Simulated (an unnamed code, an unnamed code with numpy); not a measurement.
# BAs: band edges against volume, part 3 of 3

How do the gap and the masses of BAs follow its volume? The cell was relaxed beforehand at this level; its volume lies 0.3 % over that of the starting entry.

unnamed code; DFT r2SCAN, spin-orbit coupling, plane waves, PAW; PAW set soft_1.

So far, gap (eV): step 4 (band edges, V/V0 = 1) 1.31; step 12 (cell volume +4.0 %) 1.34; step 14 (cell volume -6.0 %) 1.24; step 16 (cell volume +6.0 %) 1.36; step 18 (cell volume -9.0 %) 1.21.

### 19. Cell, V/V0 = 0.88

The cell differs from the one that the last finished run ended in (a 3.277 → 3.241 Å, b 3.277 → 3.241 Å, c 3.277 → 3.241 Å).

Input file input.yaml:

```yaml
crystal:
  lattice:
    - [0.0, 2.2914619289, 2.2914619289]
    - [2.2914619289, 0.0, 2.2914619289]
    - [2.2914619289, 2.2914619289, 0.0]
  atoms:
    - { symbol: B, position: [0.0, 0.0, 0.0] }
    - { symbol: As, position: [0.75, 0.75, 0.75] }
kpoints:
  mp_grid: { grid: [8, 8, 8] }
hamiltonian:
  xc: r2scan
  pseudopotentials: { kind: paw_fr, paw: { folder: soft_1 } }
scf:
  occupations: { method: gaussian, width: 0.02 }
output:
  forces: true
  stress: true
  eigenvalues: true
magnetization:
  noncollinear: true
  spin_orbit: true
```

Launch:

```console
> dft run input.yaml --threads 4 --pin off --max-ram 9216MiB --backend cpu --events-out ev --progress --plain --runs-dir out
```

Numbers of over 12 decimals in the logs are rounded to 6 here.

The log of the run:

```text
[...]
Crystal: 2 atoms, lattice volume = 24.064 Å³
Basis set: ecut = 500 eV, 609 PW (Γ), exchange–correlation on 96×96×96 points (64 copies of the dense FFT grid, shifted against one another)
Bands: 26, of which v1, the nominal top of the filled ones, is band 18 counted from 1 (17 counted from 0)
Symmetry: 24 space group operations + 24 with time reversal
[...]
k-point 1: bands = [... 14 lower, 12.0706, 12.0706, 12.2030, 12.2054, 16.7456, 16.7456, 16.9419, 16.9419, ... 4 higher]
  k-point 2: bands = [... 14 lower, 11.2170, 11.2170, 11.3587, 11.3616, 16.7133, 16.7133, 17.8074, 17.8074, ... 4 higher]
  k-point 28: bands = [... 14 lower, 6.0264, 6.1736, 6.4388, 6.4559, 18.3943, 18.4047, 19.8627, 19.8648, ... 4 higher]
[key lines of the parts left out:]
SCF converged after 7 iterations
Magnetization: |M| = 0.0000 μB,  M = (+0.0000, +0.0000, +0.0000) μB
Free energy (F): -5018.128660 eV
Fermi energy:    13.332981 eV
P = ⅓ Tr σ = 23.3432 GPa (233.432 kbar)
```

Run time: 14 s. Hardware: 4 threads of Intel Xeon at 2.50GHz (Skylake/Cascade Lake), shared host; peak memory 0.49 GiB; 21 s of CPU time.

The pressure is 23.34 GPa.

The run ends at a pressure of 23.34 GPa.

### 20. Band edges, V/V0 = 0.88

input.yaml, the sections that differ from step 19:

```yaml
scf:
  occupations: { method: gaussian, width: 0.01 }
  n_extra_bands: 16
output:
  eigenvalues: true
  eigenstates:
    kpoints:
      - [0.0, 0.40339486, 0.40339486]
      - [0.0, 0.40631244, 0.40631244]
      - [0.00291758, 0.40339486, 0.40631244]
      - [0.00291758, 0.40631244, 0.40339486]
      - [0.002063041, 0.4054579, 0.407520941]
      - [-0.002063041, 0.4054579, 0.40339486]
      - [0.002063041, 0.407520941, 0.4054579]
      - [-0.002063041, 0.40339486, 0.4054579]
      [... 98 more points cut here ...]
checkpoint:
  read: start.run
  write: ck
  compress: false
  write_wavefunctions: false
  write_every: 100000
# crystal, kpoints, hamiltonian, magnetization: as in step 19
```

The log of the run:

```text
[...]
Crystal: 2 atoms, lattice volume = 24.064 Å³
Basis set: ecut = 500 eV, 609 PW (Γ), exchange–correlation on 96×96×96 points (64 copies of the dense FFT grid, shifted against one another)
Bands: 34, of which v1, the nominal top of the filled ones, is band 18 counted from 1 (17 counted from 0)
Symmetry: 24 space group operations + 24 with time reversal
[...]
k-point 0: bands = [... 14 lower, 12.7382, 12.7382, 12.7382, 12.7382, 16.1152, 16.1152, 16.3496, 16.3496, ... 12 higher]
  k-point 1: bands = [... 14 lower, 12.0706, 12.0706, 12.2030, 12.2055, 16.7456, 16.7456, 16.9420, 16.9420, ... 12 higher]
  k-point 2: bands = [... 14 lower, 11.2170, 11.2170, 11.3588, 11.3617, 16.7133, 16.7133, 17.8074, 17.8074, ... 12 higher]
  k-point 28: bands = [... 14 lower, 6.0265, 6.1736, 6.4388, 6.4559, 18.3943, 18.4047, 19.8628, 19.8649, ... 12 higher]
[key lines of the parts left out:]
SCF converged after 2 iterations
Magnetization: |M| = 0.0000 μB,  M = (+0.0000, +0.0000, +0.0000) μB
Free energy (F): -5018.128660 eV
Fermi energy:    13.333148 eV
```

The job ended after 21 s (4 threads; peak memory 0.5 GiB).

Principal masses from central differences at 0.008 and 0.03 1/Å; none where several bands meet, where no mass tensor could be fitted or where the gap at the point is too small for a parabola. Band extrema:

| band | point | k1 | k2 | k3 | valleys in the zone | degeneracy | E - E_VBM (eV) | direct gap there (eV) | m1 (m_e) | m2 (m_e) | m3 (m_e) | DOS mass of one valley (m_e) | conductivity mass (m_e) | non-parabolicity (1/eV) |
| --- | --- | --- | --- | --- | --- | --- | --- | --- | --- | --- | --- | --- | --- | --- |
| conduction | Γ-X 0.81 | 0 | 0.4034 | 0.4034 | 6 | 2 | 1.169 | 5.801 | 0.204 | 0.204 | 1.09 | 0.357 | 0.28 | - |
| valence | Γ | 0 | 0 | 0 | 1 | 4 | 0 | 3.377 | - | - | - | - | - | - |

The gap is 1.169 eV, -137 meV against the first member of the series.

### 21. The series

This step: DFT r2SCAN, spin-orbit coupling, plane waves, PAW; PAW set soft_1 (unnamed code with numpy post-processing).

Volume imposed; symmetry fixes shape and sites; hole masses are thermal values and scatter by a few per cent. Series, by row:

| V/V0 | strain of the first free axis | strain of the second free axis | pressure (GPa) | volume (Å³/atom) | gap (eV) | VBM | CBM | electron conductivity mass (m_e) | hole conductivity mass (m_e) | next valence level below the top (eV) |
| --- | --- | --- | --- | --- | --- | --- | --- | --- | --- | --- |
| 0.88 | - | - | 23.34 | 12.03 | 1.169 | Γ | Γ-X 0.81 | 0.28 | 0.286 | 0.2027 |
| 0.91 | - | - | 16.11 | 12.44 | 1.207 | Γ | Γ-X 0.80 | 0.281 | 0.284 | 0.206 |
| 0.94 | - | - | 9.91 | 12.85 | 1.242 | Γ | Γ-X 0.80 | 0.282 | 0.283 | 0.2089 |
| 0.96 | - | - | 6.26 | 13.13 | 1.264 | Γ | Γ-X 0.80 | 0.284 | 0.283 | 0.2106 |
| 0.98 | - | - | 2.97 | 13.4 | 1.286 | Γ | Γ-X 0.80 | 0.284 | 0.287 | 0.2122 |
| 1 | - | - | 0 | 13.67 | 1.306 | Γ | Γ-X 0.79 | 0.285 | 0.29 | 0.2136 |
| 1.02 | - | - | -2.68 | 13.95 | 1.326 | Γ | Γ-X 0.79 | 0.286 | 0.292 | 0.2149 |
| 1.04 | - | - | -5.11 | 14.22 | 1.345 | Γ | Γ-X 0.79 | 0.288 | 0.297 | 0.2161 |
| 1.06 | - | - | -7.3 | 14.49 | 1.363 | Γ | Γ-X 0.79 | 0.289 | 0.3 | 0.2172 |

### 22. Results

```
V/V0 = 0.88 : gap 1.169 eV, electron conductivity mass 0.28 mₑ, pressure 23.3 GPa
V/V0 = 0.91 : gap 1.207 eV, electron conductivity mass 0.281 mₑ, pressure 16.1 GPa
V/V0 = 0.94 : gap 1.242 eV, electron conductivity mass 0.282 mₑ, pressure 9.9 GPa
V/V0 = 0.96 : gap 1.264 eV, electron conductivity mass 0.284 mₑ, pressure 6.3 GPa
V/V0 = 0.98 : gap 1.286 eV, electron conductivity mass 0.284 mₑ, pressure 3.0 GPa
V/V0 = 1    : gap 1.306 eV, electron conductivity mass 0.285 mₑ, pressure 0.0 GPa
V/V0 = 1.02 : gap 1.326 eV, electron conductivity mass 0.286 mₑ, pressure -2.7 GPa
V/V0 = 1.04 : gap 1.345 eV, electron conductivity mass 0.288 mₑ, pressure -5.1 GPa
V/V0 = 1.06 : gap 1.363 eV, electron conductivity mass 0.289 mₑ, pressure -7.3 GPa
```

**Reading.** A parabola through the 5 volumes nearest rest with the conduction minimum at Γ–X gives dE_g/dlnV = 1.00 eV at V/V0 = 1, and the pressures give a bulk modulus of 141 GPa there, so the gap moves by -7 meV/GPa. The structure type is kept, and no dislocations or phase changes relieve the strain. Masses in the series are curvatures where the edge is a single band and thermal averages where it is degenerate or crowded, so they are not all alike in kind. Semilocal functionals usually give gaps that are too small, and light masses that are too light along with them. The PAW files were made for PBE, whichever functional acts on the valence electrons.

[Launcher and loader lines and one remark on files are left out of these logs.]

[Logs are printed without paths, hosts, clocks, repeated set-up lines and the standing remarks that a program may print on its own settings, such as how far it seeks lower states.]

[Hosts, paths, dates, database ids (printed as entryN), source tags and the programs' standing remarks are cut or masked in the printed files.]
